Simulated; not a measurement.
# GdPd3: which magnetic order is lowest, part 2 of 2

Wanted: the moments of GdPd3 and the energy of each order that was tried.

Plane-wave spin-polarised DFT; first run at PBEsol with U = 6 eV on Gd f; each input names its own settings.

So far. Step 2 (Order 1, typed as ferro +): The run ends ferromagnetic, with moments up to 7.02 μB. Step 3 (Order 2, typed as antiferro q=(0,1/2,1/2) +−): The run ends antiferromagnetic, with moments up to 7.02 μB, 0.446 meV an atom above the first run in free energy.

The database entry behind the starting cell differs from later determinations by our own check (about 0.3 % short), so it need not match the best structure at ambient conditions.

### Step 4. Run 3 (antiferro q=(1/2,1/2,1/2) +−)

Level of this step: PBEsol with U = 6 eV on Gd f; plane-wave spin-polarised DFT, collinear, default PAW files, self-consistent single point.

A self-consistent run from these starting moments shows which magnetic state they lead to.

The cell is doubled to 8 atoms to hold this order.

This run holds the same structure in another cell (a 4.080 → 8.160 Å, b 8.160 → 5.770 Å, α 45.0 → 60.0°, β 90.0 → 45.0°, γ 90.0 → 45.0°).

File input.yaml:

```yaml
crystal:
  lattice:
    - [8.16, 0.0, 0.0]
    - [4.08, 4.08, 0.0]
    - [4.08, 0.0, 4.08]
  atoms:
    - { symbol: Gd, position: [0.0, 0.0, 0.0], spin: 7.0 }
    - { symbol: Gd, position: [0.5, 0.0, 0.0], spin: -7.0 }
    - { symbol: Pd, position: [0.5, 0.5, 0.5] }
    - { symbol: Pd, position: [0.0, 0.5, 0.5] }
    - { symbol: Pd, position: [0.0, 0.0, 0.5] }
    - { symbol: Pd, position: [0.5, 0.0, 0.5] }
    - { symbol: Pd, position: [0.0, 0.5, 0.0] }
    - { symbol: Pd, position: [0.5, 0.5, 0.0] }
magnetization:
  spin_polarized: true
kpoints:
  mp_grid: { grid: [5, 10, 10] }
hamiltonian:
  xc: pbesol
  hubbard: { sites: [{ species: Gd, l: f, u_eff: 6.0 }] }
scf:
  occupations: { method: fermi_dirac, width: 0.05 }
  lower_state_search: "off"
checkpoint:
  write: ground.run
  compress: false
  write_wavefunctions: false
  write_every: 100000
```

Started as:

```
dft run input.yaml --threads 4 --pin off --max-ram 8192MiB --backend cpu --events-out ev --progress --plain --runs-dir out
```

Numbers of over 12 decimals in the logs are rounded to 6 here.

Log:

```text
[...]
Crystal: 8 atoms, lattice volume = 135.835 Å³
Basis set: ecut = 420 eV, 2685 PW (Γ)
Bands: 95, of which v1, the nominal top of the filled ones, is band 72 counted from 1 (71 counted from 0)
Symmetry: 48 space group operations
[...]
k-points: 28 of 500
[...]
Starting moments: Σ|m| = 14 μB on 2 of 8 sites
[...]
Free energy (F): -59902.177725 eV
[...]
Internal energy: -59902.151530 eV  (E = F + TS)
E sigma→0 (E₀):  -59902.164627 eV
Entropy (-TS):   -0.026195 eV (-3.274 meV/atom)
Fermi energy:    18.697041 eV
[...]
Occupation matrices written to <dir>
[key lines of the parts left out:]
SCF converged after 14 iterations
Magnetization: 0.0000 μB (72.0000 up, 72.0000 down)
```

Wall time 23 s (4 threads of Arm Neoverse N1, shared host); peak memory 1 GiB; 87 s of CPU time.

Site moment by atom:

| atom | site moment (μB) |
| --- | --- |
| Gd1 | 7.02 |
| Gd2 | -7.02 |
| Pd3 | 0.00 |
| Pd4 | 0.00 |
| Pd5 | 0.00 |
| Pd6 | 0.00 |
| Pd7 | 0.00 |
| Pd8 | 0.00 |

The run ends antiferromagnetic, with moments up to 7.02 μB.

### Step 5. Run 4 (antiferro q=(0,0,1/2) +−)

A self-consistent run from these starting moments shows which magnetic state they lead to.

This order needs a doubled cell of 8 atoms.

This run holds the same structure in another cell (a 8.160 → 4.080 Å, b 5.770 → 4.080 Å, c 5.770 → 8.160 Å, α 60.0 → 90.0°, β 45.0 → 90.0°, γ 45.0 → 90.0°).

input.yaml, the sections that differ from step 4:

```yaml
crystal:
  lattice:
    - [4.08, 0.0, 0.0]
    - [0.0, 4.08, 0.0]
    - [0.0, 0.0, 8.16]
  atoms:
    - { symbol: Gd, position: [0.0, 0.0, 0.0], spin: 7.0 }
    - { symbol: Gd, position: [0.0, 0.0, 0.5], spin: -7.0 }
    - { symbol: Pd, position: [0.0, 0.5, 0.25] }
    - { symbol: Pd, position: [0.0, 0.5, 0.75] }
    - { symbol: Pd, position: [0.5, 0.0, 0.25] }
    - { symbol: Pd, position: [0.5, 0.0, 0.75] }
    - { symbol: Pd, position: [0.5, 0.5, 0.0] }
    - { symbol: Pd, position: [0.5, 0.5, 0.5] }
kpoints:
  mp_grid: { grid: [10, 10, 5] }
# magnetization, hamiltonian, scf, checkpoint: as in step 4
```

Log:

```text
[...]
Crystal: 8 atoms, lattice volume = 135.835 Å³
Basis set: ecut = 420 eV, 2699 PW (Γ)
Bands: 95, of which v1, the nominal top of the filled ones, is band 72 counted from 1 (71 counted from 0)
Symmetry: 16 space group operations
[...]
k-points: 63 of 500
[...]
Starting moments: Σ|m| = 14 μB on 2 of 8 sites
[...]
Free energy (F): -59902.172298 eV
[...]
Internal energy: -59902.145877 eV  (E = F + TS)
E sigma→0 (E₀):  -59902.159087 eV
Entropy (-TS):   -0.026421 eV (-3.303 meV/atom)
Fermi energy:    18.706144 eV
[...]
Occupation matrices written to <dir>
[key lines of the parts left out:]
SCF converged after 14 iterations
Magnetization: 0.0000 μB (72.0000 up, 72.0000 down)
```

The job ended after 45 s (4 threads; peak memory 1.5 GiB).

The run ends antiferromagnetic, with moments up to 7.02 μB, 0.700 meV an atom above the first run in free energy.

### Step 6. The states side by side

Lowest of the starts tried; no proof of the ground state. Ranking, by row:

| typed order | final state | order kept | energy over the lowest (meV an atom) | energy (meV a magnetic atom) | largest moment (μB) | net moment (μB a cell) | atoms |
| --- | --- | --- | --- | --- | --- | --- | --- |
| ferro + | ferromagnetic | yes | 0 | 0 | 7.025 | 7.1 | 4 |
| antiferro q=(1/2,1/2,1/2) +- | antiferromagnetic | yes | 0.021 | 0.085 | 7.022 | 0 | 8 |
| antiferro q=(0,1/2,1/2) +- | antiferromagnetic | yes | 0.446 | 1.783 | 7.021 | 0 | 8 |
| antiferro q=(0,0,1/2) +- | antiferromagnetic | yes | 0.7 | 2.798 | 7.019 | 0 | 8 |

### Step 7. Check by the couplings

Couplings from a run on the lowest state (constrained moments), the nearest shells, then any above a tenth of the largest J:

| pair | distance (Å) | mean J (meV) | range within the shell (meV) |
| --- | --- | --- | --- |
| Gd–Gd | 4.08 | -0.160 | 0 |
| Gd–Gd | 5.77 | 0.0648 | 0 |
| Gd–Gd | 7.07 | 0.0454 | 0 |
| Gd–Gd | 8.16 | 0.0132 | 0 |
| Gd–Gd | 9.12 | 0.0147 | 0 |

With E = −Σ J e·e over ordered pairs, summed pair by pair out to 9.99 Å, the orders cost (meV a magnetic atom):

| typed order | self-consistent | from the couplings |
| --- | --- | --- |
| ferro + | 0.0 | 0.0 |
| antiferro q=(1/2,1/2,1/2) +- | 0.1 | -0.5 |
| antiferro q=(0,1/2,1/2) +- | 1.8 | 0.3 |
| antiferro q=(0,0,1/2) +- | 2.8 | 1.5 |

### Step 8. Outcome

| Property | Result |
| --- | --- |
| lowest state found | ferromagnetic (typed ferro +) |
| largest site moment in that state | 7.02 μB |
| net moment a cell in that state | 7.1 μB |
| next state | antiferromagnetic, 0.0848 meV a magnetic atom higher |

**Reading.** Of the runs that finished, the ferromagnetic state from the start «ferro +» lies lowest, with moments up to 7.02 μB, 0.085 meV a magnetic atom below the next, an antiferromagnetic state. The two lowest states lie so close that the mesh, the functional or spin–orbit coupling could swap them. The moments on Gd change by no more than 1 % between the orders, so they keep their size. The couplings rank the orders otherwise than the self-consistent runs; why was not tested. These are free energies at a smearing of 0.05 eV; extrapolated to zero width the step to the next state is 1.21 meV a magnetic atom.

To bear in mind: Only free energies at a smearing of 0.05 eV are compared; with states at the Fermi level the differences shift at zero width. Only 4 distinct end states were reached, which is no proof of the ground state: further patterns and wavevectors are not in the ranking. The cell is a database entry; whether it is the phase that this substance takes at low temperature was not checked, so the results belong to this structure alone. The program's own search for lower states was off in the run that this rests on. The 4f shell is half filled, so it carries no orbital moment to first order.

[Logs and program files are shortened in this print: banners, set-up blocks, solver, clock and traceback lines can be left out without a mark of their own.]

[Logs are printed without paths, hosts, clocks, repeated set-up lines and the standing remarks that a program may print on its own settings, such as how far it seeks lower states.]

[Hosts, paths, dates, database ids (printed as entryN), source tags and the programs' standing remarks are cut or masked in the printed files.]

[Where a cell is said to come from a database of computed structures, the database is the Materials Project.]
